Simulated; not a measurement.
# Mg_V (0) in a 56-atom cell of LiMgVO4 (Cmcm), part 2 of 2

Wanted: the geometry of Mg_V at charge 0 in LiMgVO4 (Cmcm), and the states that it brings. We take a cell of 56 host atoms with 1 V taken out and 1 Mg put in.

Plane-wave PAW DFT, PBEsol and r2SCAN; relaxation and single points of a defect supercell.

So far: The starting structure; Relaxing the atoms, PBEsol.

## (3) Single point

Level of this step: plane-wave PAW DFT, PBEsol; single point of a neutral defect supercell on the structure relaxed with PBEsol.

Defect states can disperse in a cell of this size, so the energy is taken again at a 2×2×2 shifted mesh, on the relaxed structure. This run also reports how far each state near the gap is spread, and the spin density at the nuclei.

The sampling is now a 2×2×2 shifted mesh.

Contents of q0_M1.point/input.yaml:

```yaml
crystal:
  checkpoint: "../q0_M1.relax.run"
  host: checkpoint
basis:
  ecutwfc: 420
  xc_grid: 2
hamiltonian:
  xc: pbesol
kpoints:
  mp_grid: { grid: [2, 2, 2], shift: [0.5, 0.5, 0.5] }
magnetization:
  spin_polarized: true
  initial_magnetization: 1
  spin_locking: { lock_magnetization: hard }
scf:
  occupations: { method: fermi_dirac, width: 0.01 }
  max_iter: 60
output:
  forces: true
  eigenvalues: true
  charged_corrections:
    epsilon: [3.63, 3.69, 3.6]
    static_epsilon: [12.15, 8.58, 7.38]
    defect_position: [0.697656, 0.552344, 0.447656]
  eigenstates: { localisation: true }
  populations: true
  efg: {}
checkpoint:
  read: "../q0_M1.relax.run"
  write: "../q0_M1.point.run"
  compress: false
  write_wavefunctions: false
  write_every: 100000
```

The run is started by

```bash
> dft run input.yaml --threads 4 --pin off --max-ram 7536MiB --backend cpu --events-out ev --progress --plain --runs-dir out
```

Numbers of over 12 decimals in the logs are rounded to 6 here.

Output:

```text
[...]
crystal.checkpoint: the structure is that of <dir>, a `relax` run, at its step 10: its result, under pbesol at a charge of 0 e; 56 atoms read, 0 with a starting moment; crystal.structure_sha256 for this input is
[...]
Crystal: 56 atoms, lattice volume = 599.453 Å³
Basis set: ecut = 420 eV, 11639 PW (Γ), exchange–correlation on 144×120×144 points (8 copies of the dense FFT grid, shifted against one another)
Bands: 255, of which v1, the nominal top of the filled ones, is band 199 counted from 1 (198 counted from 0)
Symmetry: 1 space group operations
[...]
k-points: 4 of 8 (time reversal used)
[...]
Stability of the state it starts from, as read at its close in the collinear treatment: not read negative (Ritz values of 1 − χ₀K, real part plus size of imaginary part, from 0.93 to 0.98, by its mixing steps under no symmetry); [...]
Starting moments: Σ|m| = 1 μB on 56 of 56 sites; this step starts from the density that it was given
[...]
iter 1 solved again at ethr=1.58e-6 eV; its pass at ethr=3.10e-3 eV (dr2=6.28e-3 eV) is discarded
[...]
SCF iter  11: F=-57029.533663 eV  HF=-57029.533663 eV  |F-HF|=3.06e-9  |Δ(HF+E_count)|=   4.26e-9  Δρ=9.39e-7 (↑6.52e-7 ↓9.39e-7)  dr2=1.09e-8  dr2_m=1.04e-9  M=1.000 μB ∫|m|=3.093 μB  ethr=2.52e-11  ⟨swp⟩=3.6  Hψ=4868  notcnv=0
SCF 1 converged in 11 iterations: F = -57029.533663 eV  dr2 = 1.09e-8
[...]
SCF converged after 11 iterations
[...]
Magnetization: 1.0000 μB (199.0000 up, 198.0000 down)
Absolute magnetization: 3.1025 μB (∫|ρ↑−ρ↓|, with the PAW one-centre terms)
[...]
Per-site moments (μB) at R_I (Å): [(2.0910986508780194e-5, 0.787087), (-0.00146309, 0.760266), (0.00149012, 0.759528), [... 53 left out ...]
Free energy (F): -57029.533663 eV
[...]
Internal energy: -57029.533491 eV  (E = F + TS)
E sigma→0 (E₀):  -57029.533577 eV
Entropy (-TS):   -0.000172 eV (-0.003 meV/atom)
Fermi energy:    5.212082 (↑ 5.421022, ↓ 5.212082) eV
[...]
--- Forces (eV/Å), atoms counted from 1 ---
  atom   1  Li     0.00264000    -0.00380305    -0.00023015
  atom   2  Li     0.00499730    -0.00513867    -0.00580800
  atom   3  Li    -0.00062449    -0.01138006     0.01704084
  [... 1 atom left out ...]
  atom   5  Li    -0.00551036     0.00890158    -0.00231505
  [... 1 atom left out ...]
  atom   7  Li     0.00830723    -0.00472863     0.00029612
  atom   8  Li     0.00217659     0.00562941     0.00263671
  [... 14 atoms left out ...]
  atom  23  Mg     0.01129179     0.00204589    -0.00083231
  [... 7 atoms left out ...]
  atom  31  O     -0.01962654     0.00143759    -0.00176947
  [... 7 atoms left out ...]
  atom  39  O      0.00088375     0.00912378    -0.01503269
  [... 4 atoms left out ...]
  atom  44  O     -0.00350645    -0.00201828     0.00301223
  [... 7 atoms left out ...]
  atom  52  O      0.01673223    -0.00153020     0.00315052
  [... 4 atoms left out ...]
  max |Σ_I F_I| component: 1.20e-5 eV/Å
--- PAW observables at the nuclei: V_zz in 10²¹ V/m², potentials from the cell's mean, atoms counted from 1 ---
  [... 2 lines on atoms farther from the defect left out ...]
  atom   2  Li V_zz =    -0.176523   η = 0.5025   by run symmetry: allowed
            electrostatic potential = -169.414815 V   contact ρ = 93.105971 e/Å³   contact ρ_s (e/Å³): all electrons -0.019800, valence -0.019705
  atom   3  Li V_zz =    -0.175123   η = 0.5136   by run symmetry: allowed
[...]
atom   5  Li V_zz =    -0.156338   η = 0.2203   by run symmetry: allowed
[...]
atom   7  Li V_zz =    -0.174051   η = 0.6132   by run symmetry: allowed
[...]
atom   8  Li V_zz =    -0.155406   η = 0.2466   by run symmetry: allowed
[...]
atom  23  Mg V_zz =    +0.577947   η = 0.2353   by run symmetry: allowed
[...]
atom  31  O  V_zz =   +12.503275   η = 0.0299   by run symmetry: allowed
[...]
atom  39  O  V_zz =   +22.224558   η = 0.0352   by run symmetry: allowed
[...]
atom  44  O  V_zz =   +22.017073   η = 0.0333   by run symmetry: allowed
[...]
atom  52  O  V_zz =   +10.906807   η = 0.0413   by run symmetry: allowed
[...]
--- Band table (eV; the first three rows and the last of 8) ---
[...]
[... further k-points left out ...]
--- Löwdin populations: 56 sites ---
  site symbol       q [e]    m [muB]
     0     Li      2.2907    -0.0002
     1     Li      2.2916    -0.0042
     2     Li      2.2915     0.0037
  [... 1 atom left out ...]
     4     Li      2.2903    -0.0005
  [... 1 atom left out ...]
     6     Li      2.3047    -0.0074
     7     Li      2.2905    -0.0005
  [... 14 atoms left out ...]
    22     Mg      8.4084    -0.0046
  [... 7 atoms left out ...]
    30      O      7.0800     0.4629
  [... 7 atoms left out ...]
    38      O      6.8371    -0.8298
  [... 4 atoms left out ...]
    43      O      6.8411     0.8268
  [... 7 atoms left out ...]
    51      O      7.1160     0.4070
  [... 4 atoms left out ...]
  spilling = 0.005560 (of n_electrons = 397.000000)
```

The job ended after 2 min (4 threads of Arm Neoverse V1, shared host; peak memory 3.4 GiB; 7.6 min of CPU time).

Under PBEsol at a 2×2×2 shifted mesh the largest force component on this structure is 0.04 eV/Å.

States next to the filling edge at the first k-point, on the run's own zero (eigenstates.tsv). The participation number counts the atoms that a state is spread over, of 56; bands count from 0.

| spin | band | energy (eV) | occupation | participation | largest share on | share |
| --- | --- | --- | --- | --- | --- | --- |
| down | 192 | 4.687 | 1.00 | 15.9 | O52 | 0.20 |
| down | 193 | 4.718 | 1.00 | 18.3 | O31 | 0.15 |
| down | 194 | 4.840 | 1.00 | 8.8 | O31 | 0.22 |
| down | 195 | 4.918 | 1.00 | 11.5 | O52 | 0.24 |
| down | 196 | 4.966 | 1.00 | 12.0 | O52 | 0.19 |
| down | 197 | 5.145 | 1.00 | 5.4 | O52 | 0.31 |
| down | 198 | 5.280 | 0.00 | 3.9 | O31 | 0.36 |
| down | 199 | 5.952 | 0.00 | 1.9 | O44 | 0.72 |
| down | 200 | 8.500 | 0.00 | 6.7 | V20 | 0.27 |
| down | 201 | 8.614 | 0.00 | 4.9 | V20 | 0.38 |
| down | 202 | 8.634 | 0.00 | 5.8 | V17 | 0.36 |
| up | 193 | 4.611 | 1.00 | 12.2 | O52 | 0.19 |
| up | 194 | 4.624 | 1.00 | 12.5 | O39 | 0.20 |
| up | 195 | 4.716 | 1.00 | 28.5 | O30 | 0.06 |
| up | 196 | 4.791 | 1.00 | 8.1 | O39 | 0.31 |
| up | 197 | 4.848 | 1.00 | 26.7 | O37 | 0.08 |
| up | 198 | 4.937 | 1.00 | 17.4 | O42 | 0.10 |
| up | 199 | 5.926 | 0.00 | 1.9 | O39 | 0.73 |
| up | 200 | 8.499 | 0.00 | 6.7 | V20 | 0.27 |
| up | 201 | 8.611 | 0.00 | 4.4 | V20 | 0.42 |
| up | 202 | 8.630 | 0.00 | 5.8 | V17 | 0.37 |
| up | 203 | 8.666 | 0.00 | 6.8 | V17 | 0.31 |

Under PBEsol at the first k-point of a 2×2×2 shifted mesh, the highest filled state is spin down, spread over 5 of 56 atoms, and the lowest empty one, 0.14 eV above it, is spin down, spread over 4 of 56 atoms.

Löwdin populations of the atoms near the centre, and their excess over far atoms of the same element, which can also hold differences between inequivalent host sites (the log counts sites from 0):

| atom | distance from the centre (Å) | electrons | excess |
| --- | --- | --- | --- |
| Mg23 | 0.05 | 8.408 | 0.004 |
| O31 | 1.88 | 7.080 | 0.257 |
| O52 | 1.89 | 7.116 | 0.293 |
| O44 | 1.96 | 6.841 | 0.019 |
| O39 | 1.96 | 6.837 | 0.015 |
| Li7 | 2.65 | 2.305 | 0.015 |
| Li3 | 3.19 | 2.291 | 0.001 |
| Li2 | 3.19 | 2.292 | 0.002 |

The largest moments in the atoms' spheres: O39 -0.65, O44 0.65, O31 0.36, O52 0.32, O27 0.07, O26 0.07 μB.

## (4) Single point on the relaxed structure, r2SCAN

r2SCAN on the same structure is run to see how far the result rests on the functional, though not on the errors that semilocal functionals share; the sampling changes too, to one point at (¼, ¼, ¼), so differences hold both changes. This run also reports how far each state near the gap is spread, and the spin density at the nuclei.

The sampling is now one point at (¼, ¼, ¼).

q0_M1.r2scan/input.yaml, as its differences from q0_M1.point/input.yaml of step 3:

```diff
@@ -4,8 +4,8 @@
 basis:
-  ecutwfc: 420
+  ecutwfc: 500
   xc_grid: 2
 hamiltonian:
-  xc: pbesol
+  xc: r2scan
 kpoints:
-  mp_grid: { grid: [2, 2, 2], shift: [0.5, 0.5, 0.5] }
+  mp_grid: { grid: [1, 1, 1], shift: [0.25, 0.25, 0.25] }
 magnetization:
@@ -28,4 +28,3 @@
 checkpoint:
-  read: "../q0_M1.relax.run"
-  write: "../q0_M1.point.run"
+  write: "../q0_M1.r2scan.run"
   compress: false
```

Output:

```text
[...]
Warning: This run holds its total moment fixed (magnetization.spin_locking.lock_magnetization: hard) and mixes its density by anderson or broyden (scf.mixing.algorithm, typed or taken by auto). [...]
[...]
Crystal: 56 atoms, lattice volume = 599.453 Å³
Basis set: ecut = 500 eV, 15253 PW (Γ), exchange–correlation on 160×128×150 points (8 copies of the dense FFT grid, shifted against one another)
Bands: 255, of which v1, the nominal top of the filled ones, is band 199 counted from 1 (198 counted from 0)
Symmetry: 1 space group operations
[...]
k-points: 1
[...]
Starting moments: Σ|m| = 2.10523 μB on 4 of 56 sites
[...]
atom  44  O  V_zz =   +24.353654   η = 0.0300   by run symmetry: allowed
[...]
atom  52  O  V_zz =   +12.161972   η = 0.0637   by run symmetry: allowed
[...]
--- Band table (eV) ---
[...]
--- Löwdin populations: 56 sites ---
  site symbol       q [e]    m [muB]
     0     Li      2.2730    -0.0000
     1     Li      2.2741    -0.0048
     2     Li      2.2742     0.0044
  [... 1 atom left out ...]
     4     Li      2.2727    -0.0007
  [... 1 atom left out ...]
     6     Li      2.2884    -0.0123
     7     Li      2.2729    -0.0005
  [... 14 atoms left out ...]
    22     Mg      8.3793    -0.0057
  [... 7 atoms left out ...]
    30      O      7.0867     0.5144
  [... 7 atoms left out ...]
    38      O      6.8075    -0.9107
  [... 4 atoms left out ...]
    43      O      6.8100     0.9078
  [... 7 atoms left out ...]
    51      O      7.1450     0.4262
  [... 4 atoms left out ...]
  spilling = 0.005210 (of n_electrons = 397.000000)
[key lines of the parts left out:]
SCF converged after 21 iterations
Magnetization: 1.0000 μB (199.0000 up, 198.0000 down)
Free energy (F): -57654.503015 eV
Fermi energy:    5.210181 (↑ 5.619009, ↓ 5.210181) eV
```

Elapsed: 97 s, on 4 threads; peak memory 2.6 GiB; 6.3 min of CPU time.

Under r2SCAN at one point at (¼, ¼, ¼) the largest force component on this structure is 0.23 eV/Å, so it isn't at rest in these settings.

Under r2SCAN at one point at (¼, ¼, ¼), the highest filled state is spin down, spread over 4 of 56 atoms, and the lowest empty one, 0.33 eV above it, is spin down, spread over 3 of 56 atoms.

The largest moments in the atoms' spheres: O39 -0.71, O44 0.71, O31 0.41, O52 0.34, O27 0.06, O26 0.05 μB.

From the caveats of place-levels on the PBEsol run of this state at a 2×2×2 shifted mesh, each cut to its opening words:

- charge 0 (1 μB): its alignment with the host at atomic sites is doubtful: the mean over the far sites moves by -0.1273 eV from their farther parts to their nearer, more than [...]
- charge 0 (1 μB): its displacements don't fall off away from the defect: farther atoms stand 0.024 Å off the host's places

## (5) Outcome

| Item | Value |
| --- | --- |
| charge | 0 |
| total moment | 1.00 μB, locked in the input |
| energy gained in the first finished relaxation of this state as set up | 3.04 eV, from the randomly displaced start |
| largest displacement from the ideal sites (PBEsol) | 0.29 Å |
| neighbours of Mg23 (PBEsol) | O 1.92, O 1.92, O 1.93, O 1.93, Li 2.71, Li 3.19, Li 3.19, Li 3.24, Li 3.24 Å |
| move of Mg23 off its site | 0.06 Å |
| highest filled state at the first k-point (PBEsol, 2×2×2 shifted mesh) | spin down, spread over 5 of 56 atoms |
| lowest empty state at the first k-point (PBEsol, 2×2×2 shifted mesh) | 0.14 eV above it, spin down, spread over 4 of 56 atoms |
| largest moment in an atom's sphere (PBEsol, 2×2×2 shifted mesh) | -0.65 μB on O39; 1 other comes within a tenth of that |
| highest filled state at the first k-point (r2SCAN, one point at (¼, ¼, ¼)) | spin down, spread over 4 of 56 atoms |
| lowest empty state at the first k-point (r2SCAN, one point at (¼, ¼, ¼)) | 0.33 eV above it, spin down, spread over 3 of 56 atoms |
| largest moment in an atom's sphere (r2SCAN, one point at (¼, ¼, ¼)) | -0.71 μB on O39; 1 other comes within a tenth of that |

In words: At charge 0 the cell relaxes by 3.04 eV from its start (a figure that depends in part on that start) in its first finished relaxation; after the last one (PBEsol) atoms stand up to 0.29 Å from the ideal sites; at the first k-point (PBEsol, 2×2×2 shifted mesh) the highest filled state is spread over 5 of 56 atoms and the lowest empty one lies 0.14 eV above it. place-levels (PBEsol) holds charge 0 at 1 μB, and puts (0/−1) at 0.56 eV above the valence top, with a gap of 3.41 eV. The energy fell by 3.042 eV from the randomly displaced start; against the sites as typed, O39 ends farthest off, by 0.29 Å, once the mean shift is taken out. What this leaves open (PBEsol results): the images are only 8.4 Å apart; PBEsol makes the gap too small and tends to spread out bound carriers.

[Logs are printed without paths, hosts, clocks, repeated set-up lines and the standing remarks that a program may print on its own settings, such as how far it seeks lower states.]

[Hosts, paths, dates, database ids (printed as entryN), source tags and the programs' standing remarks are cut or masked in the printed files.]

[A defect's name tells the site on which it was built; relaxed atoms can leave that site.]

[For some hosts the program warned that the k-mesh of the response run may be too coarse for force constants and the static dielectric constant; such warnings are not shown here.]
